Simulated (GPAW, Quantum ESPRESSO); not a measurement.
# NiO (Fm-3m): the Ni L₃ absorption edge, part 2 of 3

What does one-electron theory with a core hole give for the Ni L₃ edge of NiO (Fm-3m)?

GPAW 26.7.0; X-ray absorption from dipole matrix elements to empty bands, plane-wave PAW LDA+U.

So far. Step 2 (The field without a hole): The mesh shows a gap of 3.03 eV, so the hole is first treated in a charged cell, without the excited electron. Step 3 (Spectrum without a core hole, Ni atom 1): Main maxima below 30 eV (height): 0.7 eV (11.98), 9.5 eV (1.06) and 28.8 eV (1.12). At an L edge the dipole rule selects empty d (and weakly s) states on the absorber, and the strong line at the onset measures the empty part of its d band.

**5. Spectrum with FCH, Ni atom 1**

The holes are 6.6 Å apart. In GPAW the data set carries the hole's charge, so charge=0 means a charged cell and charge=-1 a neutral one. The excited electron is left out and a uniform background balances the charge. After the field has converged, empty bands are computed with the density fixed and the dipole matrix elements are summed.

Input file xas.py:

```python
import numpy as np
from ase import Atoms
from ase.parallel import parprint, paropen
from gpaw import GPAW, PW, FermiDirac, Mixer, MixerDif, setup_paths
from gpaw.test import gen
setup_paths.insert(0, '.')
gen('Ni', name='fch2p', xcname='LDA', corehole=(2, 1, 1), write_xml=True)
from gpaw.mpi import world
world.barrier()

atoms = Atoms('Ni14O14',
    cell=[[-2.08590164, 0, -6.25770492],
     [-6.25770492, -2.08590164, 0],
     [0, 6.25770492, 2.08590164]],
    scaled_positions=[[0, 0, 0],
     [0.14285714, 0.28571429, 0.42857143],
     [0.71428571, 0.42857143, 0.14285714],
     [0.42857143, 0.85714286, 0.28571429],
     [0.57142857, 0.14285714, 0.71428571],
     [0.28571429, 0.57142857, 0.85714286],
     [0.85714286, 0.71428571, 0.57142857],
     [0.5, 0.5, 0.5],
     [0.64285714, 0.78571429, 0.92857143],
     [0.21428571, 0.92857143, 0.64285714],
     [0.92857143, 0.35714286, 0.78571429],
     [0.07142857, 0.64285714, 0.21428571],
     [0.78571429, 0.07142857, 0.35714286],
     [0.35714286, 0.21428571, 0.07142857],
     [0.75, 0.75, 0.25],
     [0.89285714, 0.03571429, 0.67857143],
     [0.46428571, 0.17857143, 0.39285714],
     [0.17857143, 0.60714286, 0.53571429],
     [0.32142857, 0.89285714, 0.96428571],
     [0.03571429, 0.32142857, 0.10714286],
     [0.60714286, 0.46428571, 0.82142857],
     [0.25, 0.25, 0.75],
     [0.39285714, 0.53571429, 0.17857143],
     [0.96428571, 0.67857143, 0.89285714],
     [0.67857143, 0.10714286, 0.03571429],
     [0.82142857, 0.39285714, 0.46428571],
     [0.53571429, 0.82142857, 0.60714286],
     [0.10714286, 0.96428571, 0.32142857]],
    magmoms=[2.0, 2.0, 2.0, 2.0, 2.0, 2.0, 2.0, -2.0, -2.0, -2.0, -2.0, -2.0, -2.0, -2.0, 0.0, 0.0, 0.0, 0.0, 0.0, 0.0, 0.0, 0.0, 0.0, 0.0, 0.0, 0.0, 0.0, 0.0],
    pbc=True)
atoms.calc = calc = GPAW(legacy_gpaw=True, mode=PW(500, force_complex_dtype=True), xc='LDA', setups={'Ni': ':d,5', 0: 'fch2p:d,5'},
    kpts={'size': (2, 2, 2), 'gamma': True}, occupations=FermiDirac(0.02),
    charge=0, mixer=MixerDif(0.05, 8, 50), maxiter=150,
    convergence={'density': 0.0001, 'eigenstates': 1e-6}, txt='scf.txt')
energy = atoms.get_potential_energy() + calc.get_reference_energy()
ef = calc.get_fermi_level()
out = dict(energy=energy, fermi=ef, forces=atoms.get_forces().tolist(), magmoms=atoms.get_magnetic_moments().tolist())
parprint(f'all-electron energy {energy:.4f} eV, Fermi level {ef:.4f} eV')
ev = np.array([[calc.get_eigenvalues(k, s) for k in range(len(calc.get_ibz_k_points()))] for s in range(calc.get_number_of_spins())])
out['homo'], out['lumo'], out['counts'] = ev[ev < ef].max(), ev[ev > ef].min(), sorted(set((ev < ef).sum((0, 2)).tolist()))
out['filled'] = (ev[:, 0] < ef).sum(1).tolist()

from ase.units import Ha
from gpaw.xas import dipole_matrix_elements
nb = int(calc.get_number_of_electrons() / 2) + 224
top, nb = nb, nb + 8 + nb // 12
nscf = calc.fixed_density(kpts={'size': (3, 3, 3), 'gamma': True}, nbands=nb,
    convergence={'bands': top, 'eigenstates': 5e-3}, maxiter=60, txt='nscf.txt')
cell = atoms.cell.array
ops = [cell.T @ U.T @ np.linalg.inv(cell.T) for U in nscf.wfs.kd.symmetry.op_scc]
filled = [154, 154]  # bands filled in the ground state, by spin
E = np.arange(-6, 34, 0.1)
fwhm = np.interp(E, [4, 25], [0.9, 3.5])
Y, X, zero, highest = 0, 0, 1e9, 1e9
for spin in range(nscf.get_number_of_spins()):
    wfs = nscf.wfs
    mine = wfs.bd.get_slice()  # this rank's bands
    A = dipole_matrix_elements(wfs.setups[0])
    eps = np.zeros((wfs.kd.nibzkpts, nb))
    d = np.zeros((3, A.shape[1], wfs.kd.nibzkpts, nb), complex)
    for kpt in wfs.kpt_u:
        if kpt.s == spin and 0 in kpt.P_ani:
            eps[kpt.k, mine] = kpt.eps_n * Ha
            d[:, :, kpt.k, mine] = (kpt.weight * wfs.nspins / 2) ** 0.5 * np.inner(A, kpt.P_ani[0])
    world.sum(eps)
    world.sum(d)
    T = np.einsum('amkn,bmkn->abkn', d, d.conj()).real
    T = sum(np.einsum('ai,ijkn,bj->abkn', R, T, R) for R in ops) / len(ops)
    empty = np.ones_like(eps, bool) & (np.arange(nb) >= filled[spin])
    zero, highest = min(zero, eps[empty].min()), min(highest, eps[:, top - 1].min())
    lines = [(eps, T, empty)] if spin == 0 else lines + [(eps, T, empty)]
for eps, T, empty in lines:
    f = np.einsum('aakn->akn', T).reshape(3, -1)
    x = eps.ravel() - zero
    w = np.interp(x, E, fwhm) / 2.35482
    g = np.exp(-0.5 * ((E[:, None] - x) / w) ** 2) / (w * (2 * np.pi) ** 0.5)
    Y = Y + (f * empty.ravel()) @ g.T
    X = X + (f * ~empty.ravel()) @ g.T
out.update(E=E.round(2).tolist(), xas=Y.tolist(), xes=X.tolist(), zero=zero, valid=highest - zero, nk=len(eps), nb=nb)
for i in range(0, len(E), 10):
    parprint(f'{E[i]:7.2f}', *(f'{v:10.3e}' for v in Y[:, i]))
import json
with paropen('out.json', 'w') as f:
    json.dump(out, f)
```

The run is started by

```bash
OMP_NUM_THREADS=1 mpirun -n 4 gpaw python xas.py
```

Numbers of over 12 decimals in the logs are rounded to 6 here.

The log of the run:

```text
Input parameters:
  convergence: {density: 0.0001,
                eigenstates: 1e-06}
  kpts: {gamma: True,
         size: (2, 2, 2)}
  maxiter: 150
  mixer: {backend: pulay,
          beta: 0.05,
          method: difference,
          nmaxold: 8,
          weight: 50}
  mode: {ecut: 500.0,
         force_complex_dtype: True,
         name: pw}
  occupations: {fixmagmom: False,
                name: fermi-dirac,
                width: 0.02}
  setups: {0: fch2p:d,5,
           Ni: :d,5}

Initialize ...

[... PAW data sets ...]

Reference energy: -605725.525272  # eV

Spin-polarized calculation.
Initial magnetic moment: 0.000000

[... convergence settings ...]
Symmetries present (total): 6
  [... symmetry matrices ...]

8 k-points: 2 x 2 x 2 Monkhorst-Pack grid + [1/4,1/4,1/4]
4 k-points in the irreducible part of the Brillouin zone
       k-points in crystal coordinates                weights
   0:     0.00000000    0.00000000    0.00000000          1/8
   1:     0.50000000    0.00000000    0.00000000          3/8
   2:     0.50000000    0.50000000    0.00000000          3/8
   3:     0.50000000    0.50000000    0.50000000          1/8

Wave functions: Plane wave expansion
  Cutoff energy: 500.000 eV
  Number of coefficients (min, max): 6389, 6480
  Pulay-stress correction: 0.000000 eV/Ang^3 (de/decut=0.000000)
  Using FFTW library
  Wavefunction extrapolation:
    Improved wavefunction reuse through dual PAW basis

Occupation numbers: Fermi-Dirac:
  width: 0.0200  # eV

Eigensolver
   Davidson(niter=2)

Densities:
  Coarse grid: 35*35*35 grid
  Fine grid: 70*70*70 grid
  Total Charge: 1.000000

Density mixing:
  Method: difference
  Backend: pulay
  Linear mixing parameter: 0.05
  old densities: 8
  Width of damping distribution: 1.1
  Damping of long wavelength oscillations: 50

[... Hamiltonian set-up ...]
Number of atoms: 28
Number of atomic orbitals: 224
Number of bands in calculation: 189
Number of valence electrons: 308
Bands to converge: occupied

... initialized

Initializing position-dependent things.

Density initialized from atomic densities
Creating initial wave functions:
  189 bands from LCAO basis set

          O    Ni   O
        Ni   O     Ni
       O  NiNi O O  NiNi
                   O
        O    Ni
       Ni O O  NiNi O
        Ni   O     Ni
       O    Ni   O

Atomic positions and initial magnetic moments

Positions:
   0 Ni     0.000000    0.000000    0.000000    ( 0.0000,  0.0000,  2.0000)
   1 Ni    -2.085902    2.085902    0.000000    ( 0.0000,  0.0000,  2.0000)
   2 Ni    -4.171803   -0.000000   -4.171803    ( 0.0000,  0.0000,  2.0000)
   3 Ni    -6.257705    0.000000   -2.085902    ( 0.0000,  0.0000,  2.0000)
   4 Ni    -2.085902    4.171803   -2.085902    ( 0.0000,  0.0000,  2.0000)
   5 Ni    -4.171803    4.171803   -0.000000    ( 0.0000,  0.0000,  2.0000)
   6 Ni    -6.257705    2.085902   -4.171803    ( 0.0000,  0.0000,  2.0000)
[...]
25 O     -4.171803    2.085902   -4.171803    ( 0.0000,  0.0000,  0.0000)
  26 O     -6.257705    2.085902   -2.085902    ( 0.0000,  0.0000,  0.0000)
  27 O     -6.257705    0.000000   -0.000000    ( 0.0000,  0.0000,  0.0000)

Unit cell:
           periodic     x           y           z      points  spacing
  1. axis:    yes   -2.085902    0.000000   -6.257705    35     0.1749
  2. axis:    yes   -6.257705   -2.085902    0.000000    35     0.1749
  3. axis:    yes    0.000000    6.257705    2.085902    35     0.1749

  Lengths:   6.596200   6.596200   6.596200
  Angles:  107.457603 107.457603  72.542397

Effective grid spacing dv^(1/3) = 0.1810

iter:   1  -215.372205                   -0.0014
iter:   2  -220.964971   -0.54  -1.27    -2.8004
iter:   3  -227.293781   -0.68  -1.29    -3.7352
iter:   4  -229.500721   -1.73  -1.50    -3.0834
iter:   5  -217.815524   -1.25  -1.60    -0.0425
[...]
6 Ni ( 0.000000,  0.000000,  1.675123)
[...]
11 Ni ( 0.000000,  0.000000, -1.631740)
  12 Ni ( 0.000000,  0.000000, -1.631740)
  13 Ni ( 0.000000,  0.000000, -1.631740)
  14 O  ( 0.000000,  0.000000,  0.008229)
  15 O  ( 0.000000,  0.000000,  0.069211)
  16 O  ( 0.000000,  0.000000,  0.005821)
  17 O  ( 0.000000,  0.000000,  0.005821)
  18 O  ( 0.000000,  0.000000,  0.069211)
  19 O  ( 0.000000,  0.000000,  0.069211)
  20 O  ( 0.000000,  0.000000,  0.005821)
[...]
25 O  ( 0.000000,  0.000000,  0.005821)
  26 O  ( 0.000000,  0.000000,  0.005821)
  27 O  ( 0.000000,  0.000000,  0.069211)

Energy contributions relative to reference atoms: (reference = -605725.525272)

Kinetic:       +363.024019
Potential:     -316.785863
External:        +0.000000
XC:            -266.092208
Entropy (-ST):   -0.000005
Local:           -0.331703
SIC:             +0.000000
--------------------------
Free energy:   -220.185760
Extrapolated:  -220.185758

Spin contamination: 12.910211 electrons
Showing only first 2 kpts
                      Up                     Down
 Kpt  Band  Eigenvalues  Occupancy  Eigenvalues  Occupancy
  0   152      5.58812    1.00000      5.65324    1.00000
  0   153      5.65490    1.00000      5.65324    1.00000
  0   154      9.29945    0.00000      6.68551    0.00001
  0   155      9.68041    0.00000      6.68551    0.00001

  1   152      5.67940    1.00000      5.70002    1.00000
  1   153      5.72465    1.00000      5.77069    1.00000
  1   154      9.41670    0.00000      6.66784    0.00002
  1   155      9.46122    0.00000      6.73541    0.00000

Fermi level: 6.45195

Gap: 0.418 eV
Transition (v -> c):
  (s=1, k=3, n=153, [0.50, 0.50, 0.50]) -> (s=1, k=1, n=154, [0.50, 0.00, 0.00])
Direct/indirect transitions are different
Direct gap: 0.599 eV
Transition at: (s=1, k=3, n=153, [0.50, 0.50, 0.50])

Forces in eV/Ang:
  0 Ni    0.00000    0.00000    0.00000
  1 Ni   -0.12297    0.10016    0.01255
  2 Ni   -0.10016   -0.01255    0.12297
  3 Ni   -0.01255    0.12297   -0.10016
  4 Ni    0.01255   -0.12297    0.10016
  5 Ni    0.10016    0.01255   -0.12297
  6 Ni    0.12297   -0.10016   -0.01255
[...]
25 O     0.09924    0.11712   -0.07815
 26 O    -0.07815    0.09924    0.11712
 27 O     0.09054   -0.19810    0.08120
Scalar-relativistic atomic LDA calculation for Ni (Nickel, Z=28)
Core hole in 2p state (2p occupation: 5.0)
600 radial gridpoints.
|------------------------------------------------|
|------------------------------------------------|
[... the atom generator's iteration count ...]

Energy contributions:
-------------------------
Kinetic:    +1505.467888
XC:           -58.416929
Potential:  -2932.718245
-------------------------
Total:      -1485.667285

state      eigenvalue         ekin         rmax
-----------------------------------------------
1s^2.0 :  -304.433151   389.256014        0.035
2s^2.0 :   -37.979302    74.290051        0.203
2p^5.0 :   -33.242143    72.607677        0.163
3s^2.0 :    -4.779006    16.831660        0.627
3p^6.0 :    -3.335801    15.045941        0.628
3d^8.0 :    -0.977909    10.941375        0.583
4s^2.0 :    -0.563513     1.933702        2.008
4p^0.0 :    -0.331886     1.241874        2.452
-----------------------------------------------
(units: Bohr and Hartree)

Generating PAW setup
Kinetic energy of the core from tauc = 1336.138082893591
Cutoffs:
rc(s)=2.200
rc(p)=2.280
rc(d)=2.150
rc(vbar)=2.220
rc(comp)=2.180
rc(nct)=2.280

Kinetic energy of the core states: 1323.793837
Charge: 1.0
Core electrons: 11.0
Valence electrons: 16.0
Pseudo-core charge: 0.032899
Shape function alpha=2.104
Pseudo-electron charge 3.630396
state    eigenvalue         norm
--------------------------------
4s(2) :    -0.563513     1.111922
*s    :     0.436487
3p(6) :    -3.335801     0.039303
4p(0) :    -0.331886     1.017226
3d(8) :    -0.977909     0.142229
*d    :     0.022091
--------------------------------

Diagonalizing with gridspacing h=0.050

state   all-electron     PAW
-------------------------------
4s:      -0.563513    -0.563899
3p:      -3.335801    -3.336471
3d:      -0.977909    -0.978594
*f:                   -0.019779
-------------------------------
all-electron energy -605945.7110 eV, Fermi level 6.4519 eV
  -6.00  1.130e-57  1.130e-57  1.130e-57
  -5.00  2.842e-41  2.842e-41  2.842e-41
  -4.00  7.826e-28  7.826e-28  7.826e-28
  -3.00  2.394e-17  2.394e-17  2.394e-17
  -2.00  8.343e-10  8.343e-10  8.343e-10
  -1.00  3.446e-05  3.446e-05  3.446e-05
  -0.00  1.761e-03  1.761e-03  1.761e-03
[...]
31.00  2.698e-04  2.698e-04  2.698e-04
  32.00  2.386e-04  2.386e-04  2.386e-04
  33.00  1.799e-04  1.799e-04  1.799e-04
[key lines of the parts left out:]
Converged after 69 iterations.
Dipole moment: (0.000000, -0.000000, 0.000000) |e|*Ang
```

The Ni L₃ spectrum, Ni atom 1, full core hole (charged cell) (energy from the lowest empty level; intensity scaled to a mean of 1 over the first 20 eV):

```
E (eV)  intensity
  -2.0       0.00
  -1.4       0.01
  -0.8       1.16
  -0.2      12.28
   0.4      11.77
   1.0       1.02
   1.6       0.01
   2.2       0.03
   2.8       0.29
   3.4       0.47
   4.0       0.15
   4.6       0.03
   5.2       0.04
   5.8       0.09
   6.4       0.16
   7.0       0.27
   7.6       0.38
   8.2       0.39
   8.8       0.36
   9.4       0.37
  10.0       0.55
  10.6       0.97
  11.2       1.53
  11.8       1.93
  12.4       1.87
  13.0       1.44
  13.6       0.96
  14.2       0.66
  14.8       0.50
  15.4       0.45
  16.0       0.46
  16.6       0.50
  17.2       0.58
  17.8       0.68
  18.4       0.80
  19.0       0.92
  19.6       1.03
  20.2       1.13
  20.8       1.23
  21.4       1.33
  22.0       1.42
  22.6       1.51
  23.2       1.61
  23.8       1.69
  24.4       1.73
  25.0       1.71
  25.6       1.65
  26.2       1.57
  26.8       1.50
  27.4       1.50
  28.0       1.58
  28.6       1.76
  29.2       2.00
  29.8       2.24
  30.4       2.40
  31.0       2.42
  31.6       2.30
```

Main maxima below 30 eV (height): 0.1 eV (16.23) and 12.0 eV (1.96). 

The hole costs E(hole) − E(ground) = 848.89 eV, and the lowest empty level of the hole cell on the spectrum's mesh lies at 6.67 eV, which puts the zero at 855.55 eV. With the free-atom term of -5.77 eV for this edge, the photon energy is 849.79 eV.

[end of part 2 of 3]

[Banner, clock and machine lines of the logs are left out without a mark of their own.]

[Logs are printed without paths, hosts, clocks, repeated set-up lines and the standing remarks that a program may print on its own settings, such as how far it seeks lower states.]

[Hosts, paths, dates, database ids (printed as entryN), source tags and the programs' standing remarks are cut or masked in the printed files.]

[Lists of maxima count a maximum above −3 eV only where it reaches 4 % of the highest in the window and stands out from its surroundings by 2 % of it (1.5 % where it reaches 55 %); shoulders and weaker maxima are passed over, and of the rest the first, up to two pre-edge ones and the few strongest are named.]

[This study's Quantum ESPRESSO runs used version 7.5.]
